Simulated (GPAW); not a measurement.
# How CdS (Greenockite) absorbs and reflects light

Wanted: where CdS (Greenockite) starts to absorb, how strongly, and its refractive index. The cell comes from an older database entry, whose edges can differ from later determinations, mostly by under a per cent.

Program: GPAW 26.7.0. Level of theory: DFT, LDA, plane-wave PAW (GPAW data sets), scalar-relativistic, RPA, optical limit. Results are calculated unless marked as measured.

The database entry behind the starting cell differs from later determinations by our own check (about 0.35 % long), so it need not match the best structure at ambient conditions.

## 1. The structure

The structure is hexagonal, space group P6_3mc (No. 186). Conventional cell: a = 4.150 Å, b = 4.150 Å, c = 6.737 Å, α = 90.00°, β = 90.00°, γ = 120.00°. Cd has 4 S at 2.53 to 2.54 Å nearest. Nearest to S lie 4 Cd at 2.53 to 2.54 Å. Farther neighbours and most contacts between anions are not listed.

As a file:

```cif
data_structure
_symmetry_space_group_name_H-M 'P 1'
_symmetry_Int_Tables_number 1
_cell_length_a 4.1500
_cell_length_b 4.1500
_cell_length_c 6.7370
_cell_angle_alpha 90.000
_cell_angle_beta 90.000
_cell_angle_gamma 120.000
_cell_volume 100.48
loop_
_atom_site_label
_atom_site_type_symbol
_atom_site_fract_x
_atom_site_fract_y
_atom_site_fract_z
_atom_site_occupancy
Cd1 Cd 0.66667 0.33333 0.50000 1
Cd2 Cd 0.33333 0.66667 0.00000 1
S3 S 0.66667 0.33333 0.87500 1
S4 S 0.33333 0.66667 0.37500 1
```

## 2. Bands for the response

The response needs many more empty bands than the density does.

This step: DFT, LDA, plane-wave PAW (GPAW data sets), scalar-relativistic, bands at fixed density (GPAW 26.7.0).

The input, nscf.py:

```python
from ase.dft.bandgap import bandgap
from gpaw import GPAW, FermiDirac

calc = GPAW('gs.gpw').fixed_density(kpts={'size': (9, 9, 5), 'gamma': True}, nbands=70, convergence={'bands': 64},
                                    occupations=FermiDirac(0.001), txt='nscf.txt')
print('gap (eV)', bandgap(calc, output=None)[0])
print('direct gap (eV)', bandgap(calc, direct=True, output=None)[0])
print('top band over the Fermi level (eV)', min(calc.get_eigenvalues(kpt=k)[63] for k in range(len(calc.get_ibz_k_points()))) - calc.get_fermi_level())
calc.write('full.gpw', mode='all')
```

On the command line:

```console
$ OMP_NUM_THREADS=1 python nscf.py
```

Numbers of over 12 decimals in the logs are rounded to 6 here.

Log:

```text
Diagonalizing LCAO Hamiltonian
Converting LCAO to pw mode
convergence criteria:
- Maximum integral of absolute [eigenst]ate change: 4e-08 eV^2 / valence electron
maximum number of iterations: 150

SCF iterations
|iter     |      energy | eigst |  dens |
|iter:   1||             | +3.55 |       |
|iter:   2||             | +2.29 |       |
|iter:   3||             | +1.19 |       |
|iter:   4||             | +0.17 |       |
|iter:   5||             | -0.59 |       |
|iter:   6||             | -1.16 |       |
|iter:   7||             | -1.70 |       |
|iter:   8||             | -2.25 |       |
|iter:   9||             | -2.80 |       |
|iter:  10||             | -3.37 |       |
|iter:  11||             | -3.93 |       |
|iter:  12||             | -4.53 |       |
|iter:  13||             | -5.12 |       |
|iter:  14||             | -5.73 |       |
|iter:  15||             | -6.33 |       |
|iter:  16||             | -6.89 |       |
|iter:  17||             | -7.29 |       |
|iter:  18||             | -7.56c|       |
SCF steps: 18
  __  _  _
 | _ |_)|_||  |
 |__||  | ||/\| - 26.7.0

Versions:
  Python: 3.12.14
  ASE:    3.29.0
  Numpy:  2.5.5
  Scipy:  1.18.1
  Libxc:  7.0.0

Input parameters:
  mode=PW(ecut=500.0),
  convergence={'bands': 64},
  gpts=array([24, 24, 35]),
  kpts=MonkhorstPack(size=(9, 9, 5), gamma=True),
  maxiter=150,
  nbands=70,
  occupations=Occupations(name='fermi-dirac', width=0.001, fixmagmom=False),
  parallel={},
  xc=XC(name='LDA')

--- standard output ---
gap (eV) 0.894334
direct gap (eV) 0.894334
top band over the Fermi level (eV) 27.658419
```

Wall time 5.4 min (1 thread of Arm Neoverse V1, shared host); peak memory 0.34 GiB.

Read-outs, printed or worked out from the files:

| Item | Value |
| --- | --- |
| gap on the k-mesh | 0.8943 eV |
| direct gap on the mesh | 0.8943 eV |

## 3. Dielectric function, RPA

Local fields let the induced charge screen the field inside the cell, which as a rule lowers ε, most along directions where the density is uneven.

This step: DFT, LDA, plane-wave PAW (GPAW data sets), scalar-relativistic, RPA, optical limit (GPAW 26.7.0).

The input, df.py:

```python
from gpaw.response.df import DielectricFunction

df = DielectricFunction('full.gpw', frequencies={'type': 'nonlinear', 'domega0': 0.03, 'omega2': 8},
                        ecut=50,
                        eta=0.15,
                        nbands=64,
                        txt='df.txt')
for direction in ['x', 'z']:
    df.get_dielectric_function(xc='RPA', direction=direction, filename=f'df_{direction}.csv')
```

On the command line:

```console
$ OMP_NUM_THREADS=1 python df.py
```

Log:

```text
Using integrator: PointIntegrator
NonLinearFrequencyDescriptor(from 0.000 to 43.870 eV, 448 points)
Nonperiodic BCs:  [False False False]
Using integrator: PointIntegrator
NonLinearFrequencyDescriptor(from 0.000 to 43.870 eV, 448 points)
Nonperiodic BCs:  [False False False]

Calculating chi0 body with:
    Ground state adapter containing:
    Number of spins: 1
    Number of kpoints: 405
    Number of irreducible kpoints: 50
    Number of completely occupied states: 18
    Number of partially occupied states: 18

    Linear response parametrization:
    q_c: [0.0, 0.0, 0.0]
    Number of frequency points: 448
    Planewave cutoff: 50.0
    Number of bands: 64
    Number of planewaves: 97
    Broadening (eta): 0.15

Integrating chi0 body.

Symmetries of q_c:
    Direct symmetries (Uq -> q): 6
    Indirect symmetries (TUq -> q): 6
In total 12 allowed symmetries.

50 groups of equivalent kpoints. 87.654321% reduction.

Integral kind: spectral function

Calculating chi0 optical extensions with:
    Ground state adapter containing:
    Number of spins: 1
    Number of kpoints: 405
    Number of irreducible kpoints: 50
    Number of completely occupied states: 18
    Number of partially occupied states: 18

    Linear response parametrization:
    Number of frequency points: 448
    Planewave cutoff: 50.0
    Number of bands: 64
    Number of planewaves: 97
    Broadening (eta): 0.15
Integrating chi0 head and wings.

Symmetries of q_c:
    Direct symmetries (Uq -> q): 6
    Indirect symmetries (TUq -> q): 6
In total 12 allowed symmetries.

50 groups of equivalent kpoints. 87.654321% reduction.

Integral kind: spectral function wings
```

Run time: 63 s. Hardware: 1 thread; peak memory 0.44 GiB.

Read-outs, printed or worked out from the files:

| Item | Value |
| --- | --- |
| electronic dielectric constant ε∞, mean over x, y and z (by symmetry where fewer were run) | 6.715 |

Some rows of df_x.csv (energy; Re and Im without local fields; Re and Im with them):

```text
0.000000, 7.365141, -0.000000, 6.696495, 0.000000
0.429336, 7.615652, 0.240019, 6.943859, 0.238167
0.878195, 7.394852, 2.323315, 6.711367, 2.336423
1.347938, 7.207446, 0.720551, 6.474178, 0.708030
1.840057, 6.312752, 1.773903, 5.532838, 1.765372
2.356191, 6.653880, 2.222231, 5.817572, 2.192771
2.898142, 7.963364, 2.532813, 6.966035, 2.375384
3.467895, 7.399152, 2.803395, 6.225695, 2.593855
4.067647, 5.629769, 6.057120, 4.698391, 5.664324
4.699832, 5.459099, 6.677021, 4.279220, 5.859860
5.367152, 4.580549, 6.357574, 3.273594, 5.139659
6.072622, 4.269317, 7.631362, 2.935905, 5.138581
6.819608, 0.620895, 6.612160, 0.822771, 4.564472
7.611886, -0.892586, 7.160618, 1.064706, 4.845422
8.453705, -2.041412, 3.485623, -1.035432, 3.401403
9.349861, -1.515460, 2.243071, -0.908516, 2.299825
10.305790, -0.939376, 1.636005, -0.595984, 1.614778
11.327680, -0.892171, 1.387333, -0.396431, 1.506573
12.422601, -0.344380, 1.031314, -0.137884, 1.061955
13.598673, -0.010572, 0.886378, 0.174245, 0.804469
```

The Im ε has structure finer than the step of the table below, so its rows give means over 0.25 eV, whole bins alone (the curve runs from 0 to 14.0 eV). Peaks (eV: height): E ∥ x 1.697: 2.62, 3.179: 3.92, 3.936: 6.43, 4.934: 6.30, 5.466: 5.58, 6.282: 5.74, 7.788: 5.43; E ∥ z 0.944: 2.42, 1.768: 3.27, 3.058: 3.43, 4.425: 8.96, 6.710: 5.80, 7.847: 6.08.

Sum at mesh points, not converged in k; values under the direct gap are tails of Lorentzian lines. The Im ε by photon energy; means over each step:

```
photon energy (eV)  E ∥ x   E ∥ z
              0.25  0.112  0.0991
              0.50  0.349   0.291
              0.75   1.36    1.07
              1.00   1.70    1.95
              1.25  0.737   0.834
              1.50   1.24    1.12
              1.75   2.24    2.77
              2.00   1.39    1.51
              2.25   2.22    1.65
              2.50   1.82    1.99
              2.75   2.10    2.26
              3.00   2.98    3.15
              3.25   3.56    2.95
              3.50   2.76    2.19
              3.75   4.83    4.38
              4.00   6.02    5.22
              4.25   5.18    6.88
              4.50   5.40    8.34
              4.75   6.01    7.19
              5.00   5.87    6.08
              5.25   4.65    4.52
              5.50   5.20    4.62
              5.75   4.51    4.55
              6.00   4.92    4.17
              6.25   5.66    4.50
              6.50   5.57    5.15
              6.75   4.85    5.67
              7.00   4.54    4.88
              7.25   4.55    4.25
              7.50   4.57    4.39
              7.75   5.28    5.77
              8.00   4.80    5.40
              8.25   4.02    4.12
              8.50   3.39    3.44
              8.75   2.98    2.95
              9.00   2.71    2.53
              9.25   2.43    2.18
              9.50   2.09    2.03
              9.75   2.11    1.96
             10.00   1.98    2.07
             10.25   1.67    1.95
             10.50   1.51    1.58
             10.75   1.59    1.49
             11.00   1.59    1.60
             11.25   1.53    1.54
             11.50   1.38    1.24
             11.75   1.21   0.999
             12.00   1.08   0.944
             12.25   1.08   0.976
             12.50   1.05    1.02
             12.75  0.974   0.969
             13.00  0.886   0.967
             13.25  0.799   0.843
             13.50  0.797   0.829
             13.75  0.867   0.950
```

The reflectivity at normal incidence has structure finer than the step of the table below, so its rows give means over 0.5 eV, whole bins alone (the curve runs from 0 to 14.0 eV). Peaks (eV: height): E ∥ x 3.89: 28.6, 4.98: 28.4, 5.47: 26.3, 6.60: 28.9, 8.27: 35.8, 10.10: 30.9, 11.79: 26.6; E ∥ z 1.70: 23.1, 2.98: 23.0, 4.47: 34.4, 6.87: 29.6, 8.27: 38.5, 10.45: 31.5, 11.48: 30.4.

Sum at mesh points, not converged in k. Reflectivity at normal incidence against photon energy; means over each step:

```
photon energy (eV)  E ∥ x (%)  E ∥ z (%)
               0.5       20.7       20.7
               1.0       19.1       19.8
               1.5       20.4       20.9
               2.0       19.3       18.7
               2.5       19.7       20.5
               3.0       22.5       21.9
               3.5       22.5       22.2
               4.0       26.9       27.6
               4.5       25.2       32.3
               5.0       26.1       29.0
               5.5       23.8       23.2
               6.0       24.0       21.8
               6.5       28.2       25.1
               7.0       25.8       28.0
               7.5       26.5       25.0
               8.0       33.9       36.3
               8.5       34.5       37.0
               9.0       32.6       35.2
               9.5       30.2       29.7
              10.0       29.6       26.9
              10.5       25.6       28.9
              11.0       23.5       24.6
              11.5       25.5       29.5
              12.0       23.1       22.0
              12.5       20.6       17.4
              13.0       19.4       16.7
              13.5       14.0       12.4
```

The Im ε, E ∥ x has structure finer than the step of the table below, so its rows give means over 0.5 eV, whole bins alone (the curve runs from 0 to 14.0 eV). Peaks (eV: height): without local fields 0.91: 2.33, 1.70: 2.64, 3.18: 4.13, 3.94: 7.01, 4.93: 7.19, 5.47: 6.77, 6.23: 8.49; with local fields 1.70: 2.62, 3.18: 3.92, 3.94: 6.43, 4.93: 6.30, 5.47: 5.58, 6.28: 5.74, 7.79: 5.43.

Sum at mesh points, not converged in k; values under the direct gap are tails of Lorentzian lines. Im ε, E ∥ x against photon energy; means over each step:

```
photon energy (eV)  without local fields  with local fields
               0.5                 0.436              0.435
               1.0                  1.50               1.50
               1.5                  1.43               1.41
               2.0                  1.76               1.73
               2.5                  2.06               2.00
               3.0                  3.17               2.98
               3.5                  3.54               3.22
               4.0                  6.27               5.74
               4.5                  6.06               5.41
               5.0                  6.41               5.61
               5.5                  6.02               4.90
               6.0                  7.19               5.02
               6.5                  7.88               5.48
               7.0                  6.76               4.56
               7.5                  6.85               4.72
               8.0                  5.11               4.80
               8.5                  3.43               3.43
               9.0                  2.69               2.69
               9.5                  2.19               2.16
              10.0                  1.92               1.95
              10.5                  1.67               1.55
              11.0                  1.63               1.58
              11.5                  1.24               1.38
              12.0                  1.00               1.10
              12.5                  1.01               1.04
              13.0                 0.896              0.883
              13.5                 0.874              0.807
```

The loss function −Im 1/ε at q → 0 has structure finer than the step of the table below, so its rows give means over 0.5 eV, whole bins alone (the curve runs from 0 to 14.0 eV). Peaks (eV: height): E ∥ x 13.34: 1.27; E ∥ z 13.34: 1.23.

Sum at mesh points, not converged in k; values under the direct gap are tails of Lorentzian lines. Loss function −Im 1/ε at q → 0 against energy loss; means over each step:

```
energy loss (eV)    E ∥ x    E ∥ z
             0.5  0.00820  0.00660
             1.0   0.0364   0.0356
             1.5   0.0291   0.0261
             2.0   0.0423   0.0488
             2.5   0.0473   0.0438
             3.0   0.0541   0.0576
             3.5   0.0596   0.0482
             4.0   0.0907   0.0664
             4.5    0.108   0.0964
             5.0    0.144    0.162
             5.5    0.159    0.180
             6.0    0.153    0.185
             6.5    0.172    0.161
             7.0    0.211    0.202
             7.5    0.205    0.204
             8.0    0.204    0.181
             8.5    0.266    0.252
             9.0    0.332    0.332
             9.5    0.416    0.441
            10.0    0.459    0.464
            10.5    0.601    0.545
            11.0    0.610    0.602
            11.5    0.672    0.693
            12.0    0.865     1.01
            12.5    0.945    1.000
            13.0     1.13     1.06
            13.5     1.21     1.12
```

At chosen wavelengths:

```
wavelength (nm)   n x    k x  R (%) x   1/α x   n z    k z  R (%) z   1/α z
           1064  2.42  0.167     17.4  509 nm  2.42  0.203     17.5  418 nm
            800  2.69  0.268     21.4  238 nm  2.72  0.233     21.6  273 nm
            633  2.46  0.260     18.3  193 nm  2.33  0.343     16.8  147 nm
            405  2.73  0.618     23.6   52 nm  2.60  0.658     22.4   49 nm
            365  2.48  0.573     20.2   51 nm  2.49  0.447     19.6   65 nm
            248  2.12  1.438     28.2   14 nm  1.89  1.647     31.7   12 nm
            193  1.93  1.461     28.0   11 nm  2.00  1.205     23.4   13 nm
```

Below the direct gap, k and the depth come from the tails of the Lorentzian lines, not from transitions.

Rows near the edge hang on the gap, which this functional as a rule makes too small, and phonon-assisted absorption is left out.

## 4. Results

```yaml
electronic_dielectric_constant_eps_infinity_mean_over_x_y_and_z_by_symmetry_where_fewer_were_run_rpa: 6.71
```

At this level (LDA, RPA) CdS has a mean ε∞ = 6.71 and n = 2.74 at 1550 nm (E ∥ x). On the mesh the gap is 0.89 eV and the least direct gap 0.89 eV. Local fields change the static value along x from 7.37 to 6.70 (-9 %). The static values by axis are 6.70 (x), 6.75 (z). Excitons and phonon-assisted transitions are missing; LDA gaps are as a rule too small, which pulls the onset down and ε∞ up. In this version of GPAW the matrix elements of the optical limit are incomplete, which can lower ε − 1 by up to a tenth where first-row anions or d states rule, and shift it by more in d metals. The sum runs over mesh points 0.19 Å⁻¹ apart with no interpolation, so peaks are partly noise of the mesh; over so small a direct gap single mesh points weigh heavily, so ε∞, n and their changes from run to run can be far off.

[Machine, clock and banner lines and Python warnings are left out of the logs.]

[Logs are printed without paths, hosts, clocks, repeated set-up lines and the standing remarks that a program may print on its own settings, such as how far it seeks lower states.]

[Hosts, paths, dates, database ids (printed as entryN), source tags and the programs' standing remarks are cut or masked in the printed files.]
